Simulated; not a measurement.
# Gd in R-3m, not its usual structure: parallel and opposed starts

Aim: find out whether Gd in R-3m, not its usual structure carries moments, and which collinear order costs least.

Main program and level: unnamed code; PBEsol with U = 6 eV on Gd f; plane-wave spin-polarised DFT, collinear, default PAW files, self-consistent single point.

Most raw output is cut from this account.

This is not the structure that Gd takes at ambient pressure and room temperature (hexagonal, No. 194); it is a model or a phase of other conditions.

In doubt: couplings from runs with rigid moments are approximate, which bears on exchange couplings and what follows from them.

### 1. The structure

It takes space group R-3m (No. 166, trigonal). The conventional cell has a = 3.650 Å, b = 3.650 Å, c = 26.707 Å, α = 90.00°, β = 90.00°, γ = 120.00°. Nearest to Gd lie 12 Gd at 3.62 to 3.65 Å. Nearest to Gd lie 12 Gd at 3.62 to 3.67 Å.

### 2. Start 1: ferro +++

A self-consistent run from these starting moments shows which magnetic state they lead to.

All moments start parallel, the simplest order.

Input file input.yaml:

```yaml
crystal:
  lattice:
    - [1.8248561918, 1.0535812136, 8.90239077]
    - [-1.8248561918, 1.0535812136, 8.90239077]
    - [0.0, -2.1071624271, 8.90239077]
  atoms:
    - { symbol: Gd, position: [0.0, 0.0, 0.0], spin: 7.0 }
    - { symbol: Gd, position: [0.2229111, 0.2229111, 0.2229111], spin: 7.0 }
    - { symbol: Gd, position: [0.7770889, 0.7770889, 0.7770889], spin: 7.0 }
magnetization:
  spin_polarized: true
kpoints:
  mp_grid: { grid: [8, 8, 8] }
hamiltonian:
  xc: pbesol
  hubbard:
    sites: [{ species: Gd, l: f, u_eff: 6.0 }]
    projectors: ortho-atomic
scf:
  occupations: { method: fermi_dirac, width: 0.05 }
  lower_state_search: "off"
checkpoint:
  write: ground.run
  compress: false
  write_wavefunctions: false
  write_every: 100000
output:
  write_density: true
  write_potential: true
  elf: true
  volumetric_format: npy
```

On the command line:

```
$ dft run input.yaml --threads 4 --pin off --max-ram 8192MiB --backend cpu --events-out ev --progress --plain --runs-dir out
```

The job ended after 36 s (4 threads of Arm Neoverse N1, shared host; peak memory 0.78 GiB).

Site moment by atom:

```tsv
atom	site moment (μB)
Gd1	7.51
Gd2	7.50
Gd3	7.50
```

The run ends ferromagnetic, with moments up to 7.51 μB.

Spin density in the ac plane of the conventional cell at fractional y = 0.000, with atoms of Gd within 0.2 Å of it.

Ten even steps from '0' (0.01 × 1e0 e/Å³) to '9' (9.52 × 1e0 e/Å³), each cell a mean:
```
42000000000013
00000000000000
00000000000000
00000000000000
11000000000001
95100000000037
00000000000000
00000000000000
00000000000000
00000000000000
00000000000000
00000000000000
00000000000000
00000000000000
00000000000000
00000000000000
00000000000000
00000000000000
96100000000037
00000000000000
00000000000000
00000000000000
00000000000000
64100000000025
```
Columns run along a (3.6 Å), rows up along c (26.7 Å), edges of the conventional cell, whose origin can differ from the input's. Atoms in or near the plane, at fractional coordinates: Gd at (0.00, 0.00), Gd at (0.00, 0.22), Gd at (0.00, 0.78).

Valence density in the ac plane of the conventional cell at fractional y = 0.000, with atoms of Gd within 0.2 Å of it. It is the smooth field of the valence electrons, not physical close to the nuclei.

Ten steps, logarithmic in the rise over the least value, from '_' (0 e/Å³) to '@' (10 e/Å³), each cell a mean:
```
%%%%**==::________..--++##%%
____________________________
________..::----::::..______
____________......__________
##**++--..__________::==++**
@@@@##++--..______..--**%%@@
--::....______________..::::
________..::::::::....______
________....::::::..________
____________________________
________..::----::::..______
____________......__________
__________..........________
________..::::--::::..______
____________________________
________..::::::::....______
________....::::::..________
====::..____________..::--==
@@@@##++--..______..==**%%@@
++++==::..__________..--==++
__________..........________
________..::::--::::..______
....____________________....
@@%%##++::..______..--++##%%
```
Columns run along a (3.6 Å), rows up along c (26.7 Å), edges of the conventional cell, whose origin can differ from the input's. Atoms in or near the plane, at fractional coordinates: Gd at (0.00, 0.00), Gd at (0.00, 0.22), Gd at (0.00, 0.78).

ELF in the ac plane of the conventional cell at fractional y = 0.000, with atoms of Gd within 0.2 Å of it. It is the smooth field of the valence electrons, not physical close to the nuclei.

Ten even steps from '_' (0.13) to '@' (0.79), each cell a mean:
```
####**==..__::::..__::++####
----::..................::--
##++::____..::--::____..==**
====::................::--==
****++::....::--::__..--++**
**%%@@##::__....____==%%@@%%
----::......::::::......::--
**==::..__....::..____..--++
++==::..__........____..--++
##**++--..________..::--++##
--::______..::--::..____..::
****==::..________....--++**
**++--::..__________..::==++
--::..____..::::::______..::
####++--..________..::==**##
++==::____..::::..____..--==
**++--..____......____..--++
==--::......::--::....::--==
**%%@@##::____..____==%%@@%%
++==--::....::--::....::==++
++==--..____......__..::--++
##**--____..::--::..__..==**
--::::......::::........::--
**%%%%++::__..::..__--**%%##
```
Columns run along a (3.6 Å), rows up along c (26.7 Å), edges of the conventional cell, whose origin can differ from the input's. Atoms in or near the plane, at fractional coordinates: Gd at (0.00, 0.00), Gd at (0.00, 0.22), Gd at (0.00, 0.78).

### 3. Order 2, typed as ferri +−−

Opposed moments come next; the k mesh has the same density, so that energies compare.

input.yaml, the sections that differ from step 2:

```yaml
crystal:
  lattice:
    - [1.8248561918, 1.0535812136, 8.90239077]
    - [-1.8248561918, 1.0535812136, 8.90239077]
    - [0.0, -2.1071624271, 8.90239077]
  atoms:
    - { symbol: Gd, position: [0.0, 0.0, 0.0], spin: 7.0 }
    - { symbol: Gd, position: [0.2229111, 0.2229111, 0.2229111], spin: -7.0 }
    - { symbol: Gd, position: [0.7770889, 0.7770889, 0.7770889], spin: -7.0 }
# magnetization, kpoints, hamiltonian, scf, checkpoint: as in step 2
# output: removed
```

The job ended after 37 s (4 threads; peak memory 0.82 GiB).

Site moment by atom:

```tsv
atom	site moment (μB)
Gd1	7.40
Gd2	-7.43
Gd3	-7.43
```

The run ends ferrimagnetic, with moments up to 7.43 μB, 1.51 meV an atom above the first run in free energy.

### 4. Run 3 (antiferro q=(1/2,1/2,1/2) +−+−+−)

Wavevectors q are in fractions of the reciprocal vectors of the first cell as typed.

The cell is doubled to 6 atoms to hold this order.

input.yaml, the sections that differ from step 3:

```yaml
crystal:
  lattice:
    - [3.6497123836, 2.1071624272, 17.80478154]
    - [0.0, 2.1071624272, 17.80478154]
    - [1.8248561918, -1.0535812135, 17.80478154]
  atoms:
    - { symbol: Gd, position: [0.0, 0.0, 0.0], spin: 7.0 }
    - { symbol: Gd, position: [0.5, 0.0, 0.0], spin: -7.0 }
    - { symbol: Gd, position: [0.88854445, 0.2229111, 0.2229111], spin: 7.0 }
    - { symbol: Gd, position: [0.38854445, 0.2229111, 0.2229111], spin: -7.0 }
    - { symbol: Gd, position: [0.61145555, 0.7770889, 0.7770889], spin: 7.0 }
    - { symbol: Gd, position: [0.11145555, 0.7770889, 0.7770889], spin: -7.0 }
kpoints:
  mp_grid: { grid: [4, 8, 8] }
# magnetization, hamiltonian, scf, checkpoint: as in step 3
```

Wall time 1.9 min (4 threads); peak memory 1.5 GiB; 7.4 min of CPU time.

Site moment by atom:

```tsv
atom	site moment (μB)
Gd1	7.39
Gd2	-7.39
Gd3	7.49
Gd4	-7.49
Gd5	7.49
Gd6	-7.49
```

The run ends antiferromagnetic, with moments up to 7.49 μB, 5.14 meV an atom below the first run in free energy.

### 5. Start 4: antiferro q=(0,0,1/2) +−+−−+

The density is converged from the given moments; the state reached depends on that start.

The cell is doubled to 6 atoms to hold this order.

This run holds the same structure in another cell (a 18.297 → 9.148 Å, b 17.929 → 9.148 Å, c 17.929 → 18.297 Å, α 11.7 → 23.0°, β 11.5 → 23.0°, γ 11.5 → 23.0°).

input.yaml, the sections that differ from step 4:

```yaml
crystal:
  lattice:
    - [1.8248561918, 1.0535812136, 8.90239077]
    - [-1.8248561918, 1.0535812136, 8.90239077]
    - [0.0, -4.2143248542, 17.80478154]
  atoms:
    - { symbol: Gd, position: [0.0, 0.0, 0.0], spin: 7.0 }
    - { symbol: Gd, position: [0.0, 0.0, 0.5], spin: -7.0 }
    - { symbol: Gd, position: [0.2229111, 0.2229111, 0.11145555], spin: 7.0 }
    - { symbol: Gd, position: [0.2229111, 0.2229111, 0.61145555], spin: -7.0 }
    - { symbol: Gd, position: [0.7770889, 0.7770889, 0.38854445], spin: -7.0 }
    - { symbol: Gd, position: [0.7770889, 0.7770889, 0.88854445], spin: 7.0 }
kpoints:
  mp_grid: { grid: [8, 8, 4] }
# magnetization, hamiltonian, scf, checkpoint: as in step 4
```

Run time: 3.2 min. Hardware: 4 threads; peak memory 2.6 GiB; 13 min of CPU time.

The run ends antiferromagnetic, with moments up to 7.39 μB, 13.0 meV an atom above the first run in free energy.

### 6. Start 5: antiferro q=(1/2,1/2,1/2) +−−++−

This order needs a doubled cell of 6 atoms.

input.yaml, the sections that differ from step 5:

```yaml
crystal:
  lattice:
    - [3.6497123836, 2.1071624272, 17.80478154]
    - [0.0, 2.1071624272, 17.80478154]
    - [1.8248561918, -1.0535812135, 17.80478154]
  atoms:
    - { symbol: Gd, position: [0.0, 0.0, 0.0], spin: 7.0 }
    - { symbol: Gd, position: [0.5, 0.0, 0.0], spin: -7.0 }
    - { symbol: Gd, position: [0.88854445, 0.2229111, 0.2229111], spin: -7.0 }
    - { symbol: Gd, position: [0.38854445, 0.2229111, 0.2229111], spin: 7.0 }
    - { symbol: Gd, position: [0.61145555, 0.7770889, 0.7770889], spin: 7.0 }
    - { symbol: Gd, position: [0.11145555, 0.7770889, 0.7770889], spin: -7.0 }
kpoints:
  mp_grid: { grid: [4, 8, 8] }
# magnetization, hamiltonian, scf, checkpoint: as in step 5
```

It took 72 s on 4 threads; peak memory 1.5 GiB.

The run ends antiferromagnetic, with moments up to 7.56 μB, 7.97 meV an atom above the first run in free energy.

### 7. Start 6: antiferro q=(0,1/2,1/2) +−+−+−

The cell is doubled to 6 atoms to hold this order.

This run holds the same structure in another cell (a 18.297 → 9.148 Å, b 17.929 → 18.297 Å, β 11.5 → 20.1°, γ 11.5 → 23.0°).

input.yaml, the sections that differ from step 6:

```yaml
crystal:
  lattice:
    - [1.8248561918, 1.0535812136, 8.90239077]
    - [-3.6497123836, 2.1071624272, 17.80478154]
    - [-1.8248561918, -1.0535812135, 17.80478154]
  atoms:
    - { symbol: Gd, position: [0.0, 0.0, 0.0], spin: 7.0 }
    - { symbol: Gd, position: [0.0, 0.5, 0.0], spin: -7.0 }
    - { symbol: Gd, position: [0.2229111, 0.0, 0.2229111], spin: 7.0 }
    - { symbol: Gd, position: [0.2229111, 0.5, 0.2229111], spin: -7.0 }
    - { symbol: Gd, position: [0.7770889, 0.0, 0.7770889], spin: 7.0 }
    - { symbol: Gd, position: [0.7770889, 0.5, 0.7770889], spin: -7.0 }
kpoints:
  mp_grid: { grid: [8, 4, 8] }
# magnetization, hamiltonian, scf, checkpoint: as in step 6
```

It took 3.3 min on 4 threads; peak memory 2.8 GiB; 13 min of CPU time.

The run ends antiferromagnetic, with moments up to 7.32 μB, 28.0 meV an atom above the first run in free energy.

### 8. The states side by side

Lowest of the starts tried; no proof of the ground state. Ranking, by row:

```tsv
typed order	final state	order kept	energy over the lowest (meV an atom)	energy (meV a magnetic atom)	largest moment (μB)	net moment (μB a cell)	atoms
antiferro q=(1/2,1/2,1/2) +-+-+-	antiferromagnetic	yes	0	0	7.488	0	6
ferro +++	ferromagnetic	yes	5.14	5.14	7.51	23.44	3
ferri +--	ferrimagnetic	yes	6.646	6.646	7.428	-7.742	3
antiferro q=(1/2,1/2,1/2) +--++-	antiferromagnetic	yes	13.11	13.11	7.556	0	6
antiferro q=(0,0,1/2) +-+--+	antiferromagnetic	yes	18.14	18.14	7.391	0	6
antiferro q=(0,1/2,1/2) +-+-+-	antiferromagnetic	yes	33.17	33.17	7.319	0	6
```

### 9. Against a Heisenberg model

Couplings from a run on the lowest state (rigid moments), for some of the shells:

```tsv
pair	distance (Å)	mean J (meV)	range within the shell (meV)
Gd–Gd	3.62	1.55	6.7
Gd–Gd	3.65	5.49	3.7
Gd–Gd	3.67	4.76	0
Gd–Gd	5.14	-0.670	0.20
Gd–Gd	5.18	-0.436	0
Gd–Gd	5.95	-0.286	0.44
Gd–Gd	6.26	-1.03	0
Gd–Gd	6.31	-0.129	0.17
Gd–Gd	7.25	-0.804	0
```

With E = −Σ J e·e over ordered pairs, summed pair by pair out to 8.12 Å, the orders cost (meV a magnetic atom):

```tsv
typed order	self-consistent	from the couplings
antiferro q=(1/2,1/2,1/2) +-+-+-	0.0	0.0
ferro +++	5.1	16.7
ferri +--	6.6	20.0
antiferro q=(1/2,1/2,1/2) +--++-	13.1	34.2
antiferro q=(0,0,1/2) +-+--+	18.1	60.7
antiferro q=(0,1/2,1/2) +-+-+-	33.2	78.2
```

### 10. Outcome

* lowest state found: antiferromagnetic (typed antiferro q=(1/2,1/2,1/2) +−+−+−)
* largest site moment in that state: 7.49 μB
* net moment a cell in that state: 0 μB
* next state: ferromagnetic, 5.14 meV a magnetic atom higher

In words: Of the runs that finished, the antiferromagnetic state from the start «antiferro q=(1/2,1/2,1/2) +−+−+−» lies lowest, with moments up to 7.49 μB, 5.1 meV a magnetic atom below the next, a ferromagnetic state. The moments on Gd change by no more than 4 % between the orders, so they keep their size. The couplings rank the orders as the self-consistent runs do, but miss their sizes by more than the largest.

**Limits.** Only free energies at a smearing of 0.05 eV are compared; with states at the Fermi level the differences shift at zero width. Only the starts of this study were tried; further patterns, canted and longer-period orders are not in the ranking. The cell is a computed entry of a database, at its computed volume; whether it is the phase that this substance takes at low temperature was not checked, so the results belong to this structure alone. The program's own search for lower states was off in the run that this rests on. The 4f shell is half filled, so it carries no orbital moment to first order.

[Logs and program files are shortened in this print: banners, set-up blocks, solver, clock and traceback lines can be left out without a mark of their own.]

[Logs are printed without paths, hosts, clocks, repeated set-up lines and the standing remarks that a program may print on its own settings, such as how far it seeks lower states.]

[Hosts, paths, dates, database ids (printed as entryN), source tags and the programs' standing remarks are cut or masked in the printed files.]

[Where a cell is said to come from a database of computed structures, the database is the Materials Project.]
